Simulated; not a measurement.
# AlP: what the settings do to the optical spectrum

Settings are changed, step by step, from a base run on AlP. The cell comes from an older database entry, whose edges can differ from later determinations, mostly by under a per cent.

Program: an electronic-structure code. Level of theory: DFT, PBE, plane-wave PAW, default files, scalar-relativistic, independent-particle optical response without local fields. Results are calculated unless marked as measured.

The database entry behind the starting cell differs from later determinations by our own check (0.1 to 0.3 % short, probably kX units), so it need not match the best structure at ambient conditions.

### Step 1. Starting point

It takes space group F-43m (No. 216, cubic). Conventional cell: a = 5.451 Å, b = 5.451 Å, c = 5.451 Å, α = 90.00°, β = 90.00°, γ = 90.00°. P has 4 Al at 2.36 Å nearest. Al has 4 P at 2.36 Å nearest. Farther neighbours are not listed.

### Step 2. Spectrum

With the density converged, the vertical transitions are summed over the zone.

input.yaml reads:

```yaml
crystal:
  lattice:
    - [0.0, 2.7255, 2.7255]
    - [2.7255, 0.0, 2.7255]
    - [2.7255, 2.7255, 0.0]
  atoms:
    - { symbol: P, position: [0.75, 0.75, 0.75] }
    - { symbol: Al, position: [0.0, 0.0, 0.0] }
kpoints:
  mp_grid: { grid: [7, 7, 7] }
scf:
  occupations: { method: fixed }
hamiltonian:
  xc: pbe
  pseudopotentials: { kind: paw }
output:
  optics:
    e_range: [0, 30]
    de: 0.05
    sigma: 0.2
    nscf_kmesh: { grid: [10, 10, 10] }
    bands: auto
```

Command:

```sh
$ dft run input.yaml --threads 2 --pin off --max-ram 5120MiB --backend cpu --events-out ev --progress --plain --runs-dir out
```

Numbers of over 12 decimals in the logs are rounded to 6 here.

The program printed:

```text
[...]
Crystal: 2 atoms, lattice volume = 40.492 Å³
Basis set: ecut = 420 eV, 749 PW (Γ)
Bands: 8, of which v1, the nominal top of the filled ones, is band 4 counted from 1 (3 counted from 0)
[...]
Space group: F-43m (ITA 216), of the structure as read, at distance tolerance 3.4e-5 Å
k-points: 20 of 343 (time reversal used)
[...]
preconditioner: auto → none  [insulator: Δε(μ)=1.686 eV  Ē_g=9.996 eV  n_scr=8 (ndim 8)  ℏωp=16.5 eV  f_vac=0.000  ε∞_Penn≈3.7]
[...]
SCF 1 converged in 7 iterations: F = -1294.430770 eV  dr2 = 4.69e-12
[...]
SCF converged after 7 iterations
Free energy (F): -1294.430770 eV
[...]
Fermi energy:    5.093856 eV
[...]
(head of the table of spectra)
# eps_inf(xx yy zz) = 8.709015 8.709015 8.709015
# eps_inf_bands = all
# eps_inf_summed_bands(xx yy zz) = 8.701770 8.701770 8.701770
# eps_inf_completed(xx yy zz) = 8.709015 8.709015 8.709015
# k_sum = mesh_cells
# eps2_relative_error = 0.0009
# eps_inf_relative_error = 0.0037
# f_sum_n_eff(xx yy zz) = 7.071143 7.071143 7.071143 of n_electrons = 8.000000
# f_sum_n_eff_momentum_only(xx yy zz) = 8.387546 8.387546 8.387546
# n_bands = 24
# n_bands_set_by = photon_energy
# valid_up_to_ev = 27.480114
# evaluated_top_ev = 44.800000
# all_electron_strengths = true
# band_completion = completed
# lanczos_steps = 7
# wanted_up_to_ev = 21.652678
# change_inside_cells = 0.0002 (estimated)
```

Elapsed: 10 s, on 2 threads of Arm Neoverse V1, shared host; peak memory 0.4 GiB.

This step gave:

| Property | Result |
| --- | --- |
| electronic dielectric constant ε∞, mean over x, y and z (by symmetry where fewer were run) | 8.709 |
| absorption onset, first axis (α over 10⁴ cm⁻¹, or the direct gap if that lies higher) | 3.350 eV |
| main peak of Im epsilon, first axis | 4.515 eV |
| centre of weight of the strongest loss peak in the window | 17.03 eV |
| photocurrent from vertical transitions in a film 500 nm thick on a perfect mirror (two passes), AM1.5G, no front reflection, all carriers collected | 0.6742 mA/cm² |
| least direct gap on the mesh | 3.350 eV |
| bands summed | 24 |
| spectra valid up to | 27.48 eV |
| program's estimate of the k-sum error in Im epsilon | 0.09 % |
| electrons in the f-sum | 7.071 |

Table of Im ε, any direction by photon energy; read off at these points:

photon energy (eV), Im ε, any direction and a bar:
```
      3.0        0.0 
      3.5        1.6 #
      4.0       16.9 ##############
      4.5       35.5 ##############################
      5.0       16.5 ##############
      5.5       16.2 ##############
      6.0       10.1 ########
      6.5        7.1 ######
      7.0        5.2 ####
      7.5        3.9 ###
      8.0        3.1 ###
      8.5        2.4 ##
      9.0        2.1 ##
      9.5        1.5 #
     10.0        1.3 #
     10.5        1.0 #
     11.0        0.7 #
     11.5        0.6 
     12.0        0.5 
     12.5        0.5 
     13.0        0.4 
     13.5        0.3 
     14.0        0.3 
     14.5        0.3 
     15.0        0.3 
     15.5        0.2 
     16.0        0.2 
     16.5        0.2 
     17.0        0.1 
     17.5        0.1 
     18.0        0.1 
     18.5        0.1 
     19.0        0.1 
     19.5        0.1 
     20.0        0.1 
     20.5        0.1 
     21.0        0.1 
     21.5        0.1 
     22.0        0.1 
     22.5        0.0 
     23.0        0.0 
     23.5        0.0 
     24.0        0.0 
     24.5        0.0 
     25.0        0.0 
     25.5        0.0 
     26.0        0.0
```

The Im ε, any direction has its highest peak at 4.5 eV. 

### Step 3. Settings drawn wide

A setting or two is moved away from the usual value to see whether the spectrum cares.

Edit input.yaml of step 2 so:

```diff
@@ -9,5 +9,6 @@
 kpoints:
-  mp_grid: { grid: [7, 7, 7] }
+  mp_grid: { grid: [7, 7, 7], shift: [0.5, 0.5, 0.5] }
 scf:
   occupations: { method: fixed }
+  algorithm: density_mixing
 hamiltonian:
```

The program printed:

```text
[...]
Crystal: 2 atoms, lattice volume = 40.492 Å³
Basis set: ecut = 420 eV, 749 PW (Γ)
Bands: 8, of which v1, the nominal top of the filled ones, is band 4 counted from 1 (3 counted from 0)
[...]
k-points: 44 of 343 (time reversal used)
[...]
SCF 1 converged in 8 iterations: F = -1294.433613 eV  dr2 = 9.91e-13
[...]
SCF converged after 8 iterations
Free energy (F): -1294.433613 eV
[...]
Fermi energy:    5.039378 eV
[...]
(head of the table of spectra)
# eps_inf(xx yy zz) = 8.705898 8.705898 8.705898
# eps_inf_bands = all
# eps_inf_summed_bands(xx yy zz) = 8.698653 8.698653 8.698653
# eps_inf_completed(xx yy zz) = 8.705898 8.705898 8.705898
# k_sum = mesh_cells
# eps2_relative_error = 0.0009
# eps_inf_relative_error = 0.0037
# f_sum_n_eff(xx yy zz) = 7.070979 7.070979 7.070979 of n_electrons = 8.000000
# f_sum_n_eff_momentum_only(xx yy zz) = 8.387718 8.387718 8.387718
# n_bands = 24
# n_bands_set_by = photon_energy
# valid_up_to_ev = 27.480988
# evaluated_top_ev = 44.800000
# all_electron_strengths = true
# band_completion = completed
# lanczos_steps = 7
# wanted_up_to_ev = 21.652678
# change_inside_cells = 0.0002 (estimated)
```

The job ended after 25 s (2 threads; peak memory 0.51 GiB).

Numbers from this step:

```
electronic dielectric constant ε∞, mean over x, y and z (by symmetry where fewer were run)                                                          : 8.706
main peak of Im epsilon, first axis                                                                                                                 : 4.516 eV
photocurrent from vertical transitions in a film 500 nm thick on a perfect mirror (two passes), AM1.5G, no front reflection, all carriers collected : 0.6733 mA/cm²
```

The Im ε has structure finer than the step of the table below, so its rows give means over 1 eV, whole bins alone (the curve runs from 0 to 26.4 eV). Peaks (eV: height): base run 4.5: 35.5; settings drawn wide 4.5: 35.5.

The runs together. Im ε against photon energy; means over each step:

```csv
photon energy (eV),base run,settings drawn wide
2,0,0
3,0.146,0.145
4,17.6,17.6
5,20.6,20.6
6,11.0,11.1
7,5.26,5.27
8,3.14,3.14
9,2.02,2.02
10,1.25,1.26
11,0.745,0.746
12,0.507,0.507
13,0.367,0.367
14,0.267,0.267
15,0.250,0.250
16,0.199,0.199
17,0.145,0.145
18,0.106,0.106
19,0.0731,0.0731
20,0.0591,0.0591
21,0.0548,0.0549
22,0.0493,0.0493
23,0.0357,0.0357
24,0.0299,0.0299
25,0.0281,0.0281
```

ε∞ stays at 8.71, the least direct gap stays at 3.35 eV, the onset stays at 3.35 eV and the main peak stays at 4.52 eV, at 2.5 times the base run's time.

### Step 4. Settings drawn wide

The geometry of step 2 again, with the density grid, the cutoff and the accuracy preset changed.

input.yaml, the sections that differ from step 3:

```yaml
kpoints:
  mp_grid: { grid: [7, 7, 7] }
scf:
  occupations: { method: fixed }
basis:
  ecutrho_ratio: 12
  ecutwfc: "350 eV"
accuracy: high
# crystal, hamiltonian, output: as in step 3
```

The program printed:

```text
Warning: basis.ecutwfc = 350 eV is below the records' recommended 420 eV, and the density's cutoff is lower with it unless basis.ecutrho_ratio is high enough to keep the records' density cutoff: compare with a run at a higher cutoff
[...]
Crystal: 2 atoms, lattice volume = 40.492 Å³
Basis set: ecut = 350 eV, 609 PW (Γ)
Bands: 8, of which v1, the nominal top of the filled ones, is band 4 counted from 1 (3 counted from 0)
Symmetry: 24 space group operations
[...]
k-points: 20 of 343 (time reversal used)
[...]
SCF iter   1: F=—  HF=-1294.417796 eV  |F-HF|=—  |Δ(HF+E_count)|=         —  Δρ=1.28e-3  dr2=8.57e-4  ethr=1.77e-3  ⟨swp⟩=5.2  Hψ=1166  notcnv=0  defer=33
[...]
SCF iter   8: F=-1294.417868 eV  HF=-1294.417868 eV  |F-HF|=2.27e-13  |Δ(HF+E_count)|=  2.27e-13  Δρ=1.06e-8  dr2=2.45e-14  ethr=1.00e-12  ⟨swp⟩=5.8  Hψ=902  notcnv=0
SCF 1 converged in 8 iterations: F = -1294.417868 eV  dr2 = 2.45e-14
[...]
NSCF: frozen V_eff on 47 k-points
[...]
output.optics: what the bands over the 24 summed would add to eps1, eps2 and the energy-loss function is held between a lower and an upper bound (7 Lanczos steps). eps1, eps2 and their loss function (loss_summed_bands) are given on every row as the summed bands alone make them. Along an axis, on a row where the two bounds hold the loss function to about 1 % of the greater of itself and 0.5 % of |1/eps|, its cell (loss_completed) is given, with the completed eps1 and eps2 that it is formed of (a cell that is left empty reads nan in the table and null in the record). The two bounds hold it so along every axis on 547 of the 550 rows up to 27.450 eV; [rest of the remark cut]
SCF converged after 8 iterations
Free energy (F): -1294.417868 eV
[...]
Internal energy: -1294.417868 eV  (E = F + TS)
E sigma→0 (E₀):  -1294.417868 eV
Fermi energy:    5.094418 eV
[...]
--- Band table (eV; the first three rows and the last of 20) ---
[...]
```

Elapsed: 8.7 s, on 2 threads; peak memory 0.41 GiB.

The run finished with changed settings (basis.ecutrho_ratio = 12, accuracy = "high" and basis.ecutwfc = "350 eV"); it serves as a test.

ε∞ stays at 8.71, the least direct gap stays at 3.35 eV, the onset stays at 3.35 eV and the main peak stays at 4.52 eV, at about the same cost.

The runs together. Table of Im ε by photon energy; read off at these points:

```csv
photon energy (eV),sound run,this run
3.0,0.00133,0.00129
3.5,1.55,1.55
4.0,16.9,16.9
4.5,35.5,35.5
5.0,16.5,16.5
5.5,16.2,16.2
6.0,10.1,10.1
6.5,7.11,7.12
7.0,5.16,5.17
7.5,3.90,3.91
8.0,3.14,3.15
8.5,2.41,2.41
9.0,2.07,2.07
9.5,1.52,1.52
10.0,1.25,1.25
10.5,1.000,1.00
11.0,0.731,0.732
11.5,0.553,0.554
12.0,0.517,0.517
12.5,0.450,0.450
13.0,0.356,0.356
13.5,0.301,0.300
14.0,0.260,0.259
14.5,0.256,0.256
15.0,0.255,0.255
15.5,0.231,0.231
16.0,0.198,0.198
16.5,0.169,0.169
17.0,0.145,0.145
17.5,0.116,0.116
18.0,0.111,0.111
18.5,0.0873,0.0875
19.0,0.0716,0.0718
19.5,0.0639,0.0640
20.0,0.0569,0.0570
20.5,0.0597,0.0598
21.0,0.0544,0.0545
21.5,0.0504,0.0505
22.0,0.0516,0.0518
22.5,0.0427,0.0429
23.0,0.0354,0.0355
23.5,0.0307,0.0308
24.0,0.0304,0.0305
24.5,0.0296,0.0297
25.0,0.0322,0.0326
25.5,0.0160,0.0162
26.0,0.0169,0.0169
```

### Step 5. Outcome

```yaml
electronic_dielectric_constant_eps_infinity_mean_over_x_y_and_z_by_symmetry_where_fewer_were_run_independent_particles: 8.71
absorption_onset_first_axis_alpha_over_1e4_cm_minus1_or_the_direct_gap_if_that_lies_higher: 3.35 eV
main_peak_of_im_epsilon_first_axis: 4.52 eV
centre_of_weight_of_the_strongest_loss_peak_in_the_window_first_axis: 17.0 eV
photocurrent_from_vertical_transitions_in_a_film_500_nm_thick_on_a_perfect_mirror_two_passes_am1p5g_no_front_reflection_all_carriers_collected: 0.674 mA/cm²
```

ε∞ changes by under 1 % in “settings drawn wide”. Absorption passes 10⁴ cm⁻¹ from the direct gap on, 3.35 eV, in the ultraviolet, so the visible is passed. Excitons and phonon-assisted transitions are missing, and so are local fields; PBE gaps are as a rule too small, which pulls the onset down and ε∞ up. In the base run ε includes the program's bounded estimate of what the bands above those summed add.

[Logs are printed without paths, hosts, clocks, repeated set-up lines and the standing remarks that a program may print on its own settings, such as how far it seeks lower states.]

[Hosts, paths, dates, database ids (printed as entryN), source tags and the programs' standing remarks are cut or masked in the printed files.]
